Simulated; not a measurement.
# CrN: parallel and opposed starts

Wanted: the moments of CrN and the energy of each order that was tried.

Main program and level: unnamed code; PBEsol with U = 3.5 eV on Cr d; plane-wave spin-polarised DFT, collinear, PAW, self-consistent single point; PAW set soft_1.

This is a report of a sequence of runs, with most program output left out.

In doubt: warnings of the run leave room for a lower electronic state (step 2), so energies may not be the lowest and differences between runs may mislead.

## (1) Set-up

Symmetry: R-3m, No. 166, trigonal system. The conventional cell has a = 3.009 Å, b = 3.009 Å, c = 6.840 Å, α = 90.00°, β = 90.00°, γ = 120.00°. Nearest to Cr lie 6 N at 2.08 Å. N has 6 Cr at 2.08 Å nearest. Farther neighbours and most contacts between anions are not listed.

## (2) Run 1 (ferro ++)

The first start has every moment pointing the same way.

input.yaml

```yaml
crystal:
  lattice:
    - [1.5045756221, 0.8686671404, 4.560258068]
    - [-1.5045756221, 0.8686671404, 4.560258068]
    - [0.0, -1.7373342808, 4.560258068]
  atoms:
    - { symbol: Cr, position: [0.5, 0.5, 0.5], spin: 3.0 }
    - { symbol: Cr, position: [0.0, 0.0, 0.0], spin: 3.0 }
    - { symbol: "N", position: [0.749986, 0.749986, 0.749986] }
    - { symbol: "N", position: [0.250014, 0.250014, 0.250014] }
magnetization:
  spin_polarized: true
kpoints:
  mp_grid: { grid: [10, 10, 10] }
hamiltonian:
  xc: pbesol
  hubbard:
    sites: [{ species: Cr, l: d, u_eff: 3.5 }]
    projectors: ortho-atomic
  pseudopotentials: { kind: paw, paw: { folder: soft_1 }, xc_functional: pbe }
scf:
  occupations: { method: fermi_dirac, width: 0.05 }
checkpoint:
  write: ground.run
  compress: false
  write_wavefunctions: false
  write_every: 100000
```

The run is started by

```
dft run input.yaml --threads 4 --pin off --max-ram 8192MiB --backend cpu --events-out ev --progress --plain --runs-dir out
```

It took 6.4 s on 4 threads of Arm Neoverse V1, shared host; peak memory 0.5 GiB; 23 s of CPU time.

Site moment by atom:

```
atom  site moment (μB)
 Cr1              2.58
 Cr2              2.58
  N3             -0.10
  N4             -0.10
```

The run ends ferromagnetic, with moments up to 2.58 μB.

## (3) Run 2 (antiferro +−)

Now an order with opposed moments, at the same cutoff and smearing.

To compare like with like, the orbital state of the lowest run so far is carried over.

input.yaml

```yaml
crystal:
  lattice:
    - [1.5045756221, 0.8686671404, 4.560258068]
    - [-1.5045756221, 0.8686671404, 4.560258068]
    - [0.0, -1.7373342808, 4.560258068]
  atoms:
    - { symbol: Cr, position: [0.5, 0.5, 0.5], spin: 3.0 }
    - { symbol: Cr, position: [0.0, 0.0, 0.0], spin: -3.0 }
    - { symbol: "N", position: [0.749986, 0.749986, 0.749986] }
    - { symbol: "N", position: [0.250014, 0.250014, 0.250014] }
magnetization:
  spin_polarized: true
kpoints:
  mp_grid: { grid: [10, 10, 10] }
hamiltonian:
  xc: pbesol
  hubbard:
    occupation_matrices:
      a0_more:
        matrix:
          - [0.9874, 0.0, 0.0, 0.0, 0.0]
          - [0.0, 0.646, 0.0, 0.0, 0.2624]
          - [0.0, 0.0, 0.646, 0.2624, 0.0]
          - [0.0, 0.0, 0.2624, 0.7861, 0.0]
          - [0.0, 0.2624, 0.0, 0.0, 0.7861]
      a0_less:
        matrix:
          - [0.0921, 0.0, 0.0, 0.0, 0.0]
          - [0.0, 0.2003, 0.0, 0.0, -0.08]
          - [0.0, 0.0, 0.2003, -0.08, 0.0]
          - [0.0, 0.0, -0.08, 0.1538, 0.0]
          - [0.0, -0.08, 0.0, 0.0, 0.1538]
      a1_more:
        matrix:
          - [0.9873, 0.0, 0.0, 0.0, 0.0]
          - [0.0, 0.646, 0.0, 0.0, 0.2624]
          - [0.0, 0.0, 0.646, 0.2624, 0.0]
          - [0.0, 0.0, 0.2624, 0.7861, 0.0]
          - [0.0, 0.2624, 0.0, 0.0, 0.7861]
      a1_less:
        matrix:
          - [0.0922, 0.0, 0.0, 0.0, 0.0]
          - [0.0, 0.2004, 0.0, 0.0, -0.08]
          - [0.0, 0.0, 0.2004, -0.08, 0.0]
          - [0.0, 0.0, -0.08, 0.1538, 0.0]
          - [0.0, -0.08, 0.0, 0.0, 0.1538]
    sites:
      - { site: 0, l: d, u_eff: 3.5, starting_ns: [{ spin: up, occupation_matrix: a0_more }, { spin: down, occupation_matrix: a0_less }] }
      - { site: 1, l: d, u_eff: 3.5, starting_ns: [{ spin: up, occupation_matrix: a1_less }, { spin: down, occupation_matrix: a1_more }] }
    projectors: ortho-atomic
  pseudopotentials: { kind: paw, paw: { folder: soft_1 }, xc_functional: pbe }
scf:
  occupations: { method: fermi_dirac, width: 0.05 }
  lower_state_search: "off"
checkpoint:
  write: ground.run
  compress: false
  write_wavefunctions: false
  write_every: 100000
```

Run time: 4 s. Hardware: 4 threads; peak memory 0.47 GiB; 15 s of CPU time.

Site moment by atom:

```
atom  site moment (μB)
 Cr1              2.50
 Cr2             -2.50
  N3              0.00
  N4              0.00
```

The run ends antiferromagnetic, with moments up to 2.50 μB, 118 meV an atom below the first run in free energy.

## (4) Start 3: antiferro q=(0,1/2,1/2) +−−+

Wavevectors q are in fractions of the reciprocal vectors of the first cell as typed.

To compare like with like, the orbital state of the lowest run so far is carried over.

The cell is doubled to 8 atoms to hold this order.

input.yaml

```yaml
crystal:
  lattice:
    - [1.5045756221, 0.8686671404, 4.560258068]
    - [-3.0091512442, 1.7373342808, 9.120516136]
    - [-1.5045756221, -0.8686671404, 9.120516136]
  atoms:
    - { symbol: Cr, position: [0.5, 0.0, 0.5], spin: 3.0 }
    - { symbol: Cr, position: [0.5, 0.5, 0.5], spin: -3.0 }
    - { symbol: Cr, position: [0.0, 0.0, 0.0], spin: -3.0 }
    - { symbol: Cr, position: [0.0, 0.5, 0.0], spin: 3.0 }
    - { symbol: "N", position: [0.749986, 0.0, 0.749986] }
    - { symbol: "N", position: [0.749986, 0.5, 0.749986] }
    - { symbol: "N", position: [0.250014, 0.0, 0.250014] }
    - { symbol: "N", position: [0.250014, 0.5, 0.250014] }
magnetization:
  spin_polarized: true
kpoints:
  mp_grid: { grid: [10, 5, 10] }
hamiltonian:
  xc: pbesol
  hubbard:
    occupation_matrices:
      a0_more:
        matrix:
          - [0.9821, 0.0, 0.0, 0.0, 0.0]
          - [0.0, 0.6094, 0.0, 0.0, 0.2591]
          - [0.0, 0.0, 0.6094, 0.2591, 0.0]
          - [0.0, 0.0, 0.2591, 0.7968, 0.0]
          - [0.0, 0.2591, 0.0, 0.0, 0.7968]
      a0_less:
        matrix:
          - [0.1103, 0.0, 0.0, 0.0, 0.0]
          - [0.0, 0.2022, 0.0, 0.0, -0.0752]
          - [0.0, 0.0, 0.2022, -0.0752, 0.0]
          - [0.0, 0.0, -0.0752, 0.1771, 0.0]
          - [0.0, -0.0752, 0.0, 0.0, 0.1771]
      a1_more:
        matrix:
          - [0.9821, 0.0, 0.0, 0.0, 0.0]
          - [0.0, 0.6095, 0.0, 0.0, 0.2591]
          - [0.0, 0.0, 0.6095, 0.2591, 0.0]
          - [0.0, 0.0, 0.2591, 0.7967, 0.0]
          - [0.0, 0.2591, 0.0, 0.0, 0.7967]
      a1_less:
        matrix:
          - [0.1103, 0.0, 0.0, 0.0, 0.0]
          - [0.0, 0.2023, 0.0, 0.0, -0.0752]
          - [0.0, 0.0, 0.2023, -0.0752, 0.0]
          - [0.0, 0.0, -0.0752, 0.1771, 0.0]
          - [0.0, -0.0752, 0.0, 0.0, 0.1771]
    sites:
      - { site: 0, l: d, u_eff: 3.5, starting_ns: [{ spin: up, occupation_matrix: a0_more }, { spin: down, occupation_matrix: a0_less }] }
      - { site: 1, l: d, u_eff: 3.5, starting_ns: [{ spin: up, occupation_matrix: a0_less }, { spin: down, occupation_matrix: a0_more }] }
      - { site: 2, l: d, u_eff: 3.5, starting_ns: [{ spin: up, occupation_matrix: a1_less }, { spin: down, occupation_matrix: a1_more }] }
      - { site: 3, l: d, u_eff: 3.5, starting_ns: [{ spin: up, occupation_matrix: a1_more }, { spin: down, occupation_matrix: a1_less }] }
    projectors: ortho-atomic
  pseudopotentials: { kind: paw, paw: { folder: soft_1 }, xc_functional: pbe }
scf:
  occupations: { method: fermi_dirac, width: 0.05 }
  lower_state_search: "off"
checkpoint:
  write: ground.run
  compress: false
  write_wavefunctions: false
  write_every: 100000
```

Elapsed: 21 s, on 4 threads; peak memory 1.1 GiB; 82 s of CPU time.

Site moment by atom:

```
atom  site moment (μB)
 Cr1              2.50
 Cr2             -2.50
 Cr3             -2.50
 Cr4              2.50
  N5              0.00
  N6              0.00
  N7              0.00
  N8              0.00
```

The run ends antiferromagnetic, with moments up to 2.50 μB, 67.2 meV an atom below the first run in free energy.

## (5) Run 4 (antiferro q=(1/2,1/2,1/2) +−+−)

A self-consistent run from these starting moments shows which magnetic state they lead to.

To compare like with like, the orbital state of the lowest run so far is carried over.

This order needs a doubled cell of 8 atoms.

This run holds the same structure in another cell (a 4.880 → 9.760 Å, b 9.760 → 9.285 Å, α 18.0 → 18.7°, β 31.6 → 18.0°, γ 35.9 → 18.0°).

input.yaml

```yaml
crystal:
  lattice:
    - [3.0091512442, 1.7373342808, 9.120516136]
    - [0.0, 1.7373342808, 9.120516136]
    - [1.5045756221, -0.8686671404, 9.120516136]
  atoms:
    - { symbol: Cr, position: [0.75, 0.5, 0.5], spin: 3.0 }
    - { symbol: Cr, position: [0.25, 0.5, 0.5], spin: -3.0 }
    - { symbol: Cr, position: [0.0, 0.0, 0.0], spin: 3.0 }
    - { symbol: Cr, position: [0.5, 0.0, 0.0], spin: -3.0 }
    - { symbol: "N", position: [0.625007, 0.749986, 0.749986] }
    - { symbol: "N", position: [0.125007, 0.749986, 0.749986] }
    - { symbol: "N", position: [0.874993, 0.250014, 0.250014] }
    - { symbol: "N", position: [0.374993, 0.250014, 0.250014] }
magnetization:
  spin_polarized: true
kpoints:
  mp_grid: { grid: [5, 10, 10] }
hamiltonian:
  xc: pbesol
  hubbard:
    occupation_matrices:
      a0_more:
        matrix:
          - [0.9821, 0.0, 0.0, 0.0, 0.0]
          - [0.0, 0.6094, 0.0, 0.0, 0.2591]
          - [0.0, 0.0, 0.6094, 0.2591, 0.0]
          - [0.0, 0.0, 0.2591, 0.7968, 0.0]
          - [0.0, 0.2591, 0.0, 0.0, 0.7968]
      a0_less:
        matrix:
          - [0.1103, 0.0, 0.0, 0.0, 0.0]
          - [0.0, 0.2022, 0.0, 0.0, -0.0752]
          - [0.0, 0.0, 0.2022, -0.0752, 0.0]
          - [0.0, 0.0, -0.0752, 0.1771, 0.0]
          - [0.0, -0.0752, 0.0, 0.0, 0.1771]
      a1_more:
        matrix:
          - [0.9821, 0.0, 0.0, 0.0, 0.0]
          - [0.0, 0.6095, 0.0, 0.0, 0.2591]
          - [0.0, 0.0, 0.6095, 0.2591, 0.0]
          - [0.0, 0.0, 0.2591, 0.7967, 0.0]
          - [0.0, 0.2591, 0.0, 0.0, 0.7967]
      a1_less:
        matrix:
          - [0.1103, 0.0, 0.0, 0.0, 0.0]
          - [0.0, 0.2023, 0.0, 0.0, -0.0752]
          - [0.0, 0.0, 0.2023, -0.0752, 0.0]
          - [0.0, 0.0, -0.0752, 0.1771, 0.0]
          - [0.0, -0.0752, 0.0, 0.0, 0.1771]
    sites:
      - { site: 0, l: d, u_eff: 3.5, starting_ns: [{ spin: up, occupation_matrix: a0_more }, { spin: down, occupation_matrix: a0_less }] }
      - { site: 1, l: d, u_eff: 3.5, starting_ns: [{ spin: up, occupation_matrix: a0_less }, { spin: down, occupation_matrix: a0_more }] }
      - { site: 2, l: d, u_eff: 3.5, starting_ns: [{ spin: up, occupation_matrix: a1_more }, { spin: down, occupation_matrix: a1_less }] }
      - { site: 3, l: d, u_eff: 3.5, starting_ns: [{ spin: up, occupation_matrix: a1_less }, { spin: down, occupation_matrix: a1_more }] }
    projectors: ortho-atomic
  pseudopotentials: { kind: paw, paw: { folder: soft_1 }, xc_functional: pbe }
scf:
  occupations: { method: fermi_dirac, width: 0.05 }
  lower_state_search: "off"
checkpoint:
  write: ground.run
  compress: false
  write_wavefunctions: false
  write_every: 100000
```

Run time: 9.7 s. Hardware: 4 threads; peak memory 0.59 GiB.

The run ends antiferromagnetic, with moments up to 2.52 μB, 57.4 meV an atom below the first run in free energy.

## (6) Run 5 (antiferro q=(0,1/2,1/2) +−+−)

The density is converged from the given moments; the state reached depends on that start.

The shells start from the occupation matrices of the lowest run so far, in the hope that the orders share one orbital state.

The cell is doubled to 8 atoms to hold this order.

input.yaml, the sections that differ from step 5:

```yaml
crystal:
  lattice:
    - [1.5045756221, 0.8686671404, 4.560258068]
    - [-3.0091512442, 1.7373342808, 9.120516136]
    - [-1.5045756221, -0.8686671404, 9.120516136]
  atoms:
    - { symbol: Cr, position: [0.5, 0.0, 0.5], spin: 3.0 }
    - { symbol: Cr, position: [0.5, 0.5, 0.5], spin: -3.0 }
    - { symbol: Cr, position: [0.0, 0.0, 0.0], spin: 3.0 }
    - { symbol: Cr, position: [0.0, 0.5, 0.0], spin: -3.0 }
    - { symbol: "N", position: [0.749986, 0.0, 0.749986] }
    - { symbol: "N", position: [0.749986, 0.5, 0.749986] }
    - { symbol: "N", position: [0.250014, 0.0, 0.250014] }
    - { symbol: "N", position: [0.250014, 0.5, 0.250014] }
kpoints:
  mp_grid: { grid: [10, 5, 10] }
# magnetization, hamiltonian, scf, checkpoint: as in step 5
```

Wall time 21 s (4 threads); peak memory 1.1 GiB.

The run ends antiferromagnetic, with moments up to 2.41 μB, 54.3 meV an atom below the first run in free energy.

## (7) Run 6 (ferro ++)

An open shell under U can end in several orbital states, so this order is run again from the occupation matrices of the lowest run so far.

input.yaml

```yaml
crystal:
  lattice:
    - [1.5045756221, 0.8686671404, 4.560258068]
    - [-1.5045756221, 0.8686671404, 4.560258068]
    - [0.0, -1.7373342808, 4.560258068]
  atoms:
    - { symbol: Cr, position: [0.5, 0.5, 0.5], spin: 3.0 }
    - { symbol: Cr, position: [0.0, 0.0, 0.0], spin: 3.0 }
    - { symbol: "N", position: [0.749986, 0.749986, 0.749986] }
    - { symbol: "N", position: [0.250014, 0.250014, 0.250014] }
magnetization:
  spin_polarized: true
kpoints:
  mp_grid: { grid: [10, 10, 10] }
hamiltonian:
  xc: pbesol
  hubbard:
    occupation_matrices:
      a0_more:
        matrix:
          - [0.9821, 0.0, 0.0, 0.0, 0.0]
          - [0.0, 0.6094, 0.0, 0.0, 0.2591]
          - [0.0, 0.0, 0.6094, 0.2591, 0.0]
          - [0.0, 0.0, 0.2591, 0.7968, 0.0]
          - [0.0, 0.2591, 0.0, 0.0, 0.7968]
      a0_less:
        matrix:
          - [0.1103, 0.0, 0.0, 0.0, 0.0]
          - [0.0, 0.2022, 0.0, 0.0, -0.0752]
          - [0.0, 0.0, 0.2022, -0.0752, 0.0]
          - [0.0, 0.0, -0.0752, 0.1771, 0.0]
          - [0.0, -0.0752, 0.0, 0.0, 0.1771]
      a1_more:
        matrix:
          - [0.9821, 0.0, 0.0, 0.0, 0.0]
          - [0.0, 0.6095, 0.0, 0.0, 0.2591]
          - [0.0, 0.0, 0.6095, 0.2591, 0.0]
          - [0.0, 0.0, 0.2591, 0.7967, 0.0]
          - [0.0, 0.2591, 0.0, 0.0, 0.7967]
      a1_less:
        matrix:
          - [0.1103, 0.0, 0.0, 0.0, 0.0]
          - [0.0, 0.2023, 0.0, 0.0, -0.0752]
          - [0.0, 0.0, 0.2023, -0.0752, 0.0]
          - [0.0, 0.0, -0.0752, 0.1771, 0.0]
          - [0.0, -0.0752, 0.0, 0.0, 0.1771]
    sites:
      - { site: 0, l: d, u_eff: 3.5, starting_ns: [{ spin: up, occupation_matrix: a0_more }, { spin: down, occupation_matrix: a0_less }] }
      - { site: 1, l: d, u_eff: 3.5, starting_ns: [{ spin: up, occupation_matrix: a1_more }, { spin: down, occupation_matrix: a1_less }] }
    projectors: ortho-atomic
  pseudopotentials: { kind: paw, paw: { folder: soft_1 }, xc_functional: pbe }
scf:
  occupations: { method: fermi_dirac, width: 0.05 }
  lower_state_search: "off"
checkpoint:
  write: ground.run
  compress: false
  write_wavefunctions: false
  write_every: 100000
```

It took 5.4 s on 4 threads; peak memory 0.46 GiB.

The run ends ferromagnetic, with moments up to 2.58 μB.

It ends on the same state as the earlier run of this order.

## (8) Ranking

Lowest of the starts tried; no proof of the ground state. Ranking, by row:

```
                   typed order        final state  order kept  energy over the lowest (meV an atom)  energy (meV a magnetic atom)  largest moment (μB)  net moment (μB a cell)  atoms
                  antiferro +-  antiferromagnetic         yes                                     0                             0                2.496                       0      4
  antiferro q=(0,1/2,1/2) +--+  antiferromagnetic         yes                                 50.97                         101.9                2.496                       0      8
antiferro q=(1/2,1/2,1/2) +-+-  antiferromagnetic         yes                                 60.75                         121.5                2.515                       0      8
  antiferro q=(0,1/2,1/2) +-+-  antiferromagnetic         yes                                 63.91                         127.8                2.413                       0      8
                      ferro ++      ferromagnetic         yes                                 118.2                         236.3                2.583                   5.998      4
```

## (9) Check by the couplings

Couplings from a run on the lowest state (constrained moments), the nearest shells, then any above a tenth of the largest J:

```
 pair  distance (Å)  mean J (meV)  range within the shell (meV)
Cr–Cr          2.87         -12.2                             0
Cr–Cr          3.01         0.924                        0.0082
Cr–Cr          4.16         -5.68                             0
Cr–Cr          4.88        -0.220                             0
Cr–Cr          5.13         0.172                             0
Cr–Cr          5.21        0.0830                             0
Cr–Cr          5.73         0.412                             0
Cr–Cr          6.02        -0.206                             0
```

With E = −Σ J e·e over ordered pairs, summed pair by pair out to 9.28 Å, the orders cost (meV a magnetic atom):

```
                   typed order  self-consistent  from the couplings
                  antiferro +-              0.0                 0.0
  antiferro q=(0,1/2,1/2) +--+            101.9               104.4
antiferro q=(1/2,1/2,1/2) +-+-            121.5               113.1
  antiferro q=(0,1/2,1/2) +-+-            127.8               129.1
                      ferro ++            236.3               195.8
```

## (10) Outcome

```
lowest state found                : antiferromagnetic (typed antiferro +−)
largest site moment in that state : 2.50 μB
net moment a cell in that state   : 0 μB
next state                        : antiferromagnetic, 102 meV a magnetic atom higher
```

In words: Of the runs that finished, the antiferromagnetic state from the start «antiferro +−» lies lowest, with moments up to 2.50 μB, 102 meV a magnetic atom below the next, another antiferromagnetic state. The couplings rank the orders as the self-consistent runs do; the largest miss is 40.5 meV, on an order at 236 meV.

**Limits.** Only free energies at a smearing of 0.05 eV are compared; with states at the Fermi level the differences shift at zero width. Only 5 distinct end states were reached, which is no proof of the ground state: further patterns and wavevectors are not in the ranking. The cell is a computed entry of a database, at its computed volume; whether it is the phase that this substance takes at low temperature was not checked, so the results belong to this structure alone. The program's own search for lower states was off in the run that this rests on.

[Logs and program files are shortened in this print: banners, set-up blocks, solver, clock and traceback lines can be left out without a mark of their own.]

[Logs are printed without paths, hosts, clocks, repeated set-up lines and the standing remarks that a program may print on its own settings, such as how far it seeks lower states.]

[Hosts, paths, dates, database ids (printed as entryN), source tags and the programs' standing remarks are cut or masked in the printed files.]

[Where a cell is said to come from a database of computed structures, the database is the Materials Project.]
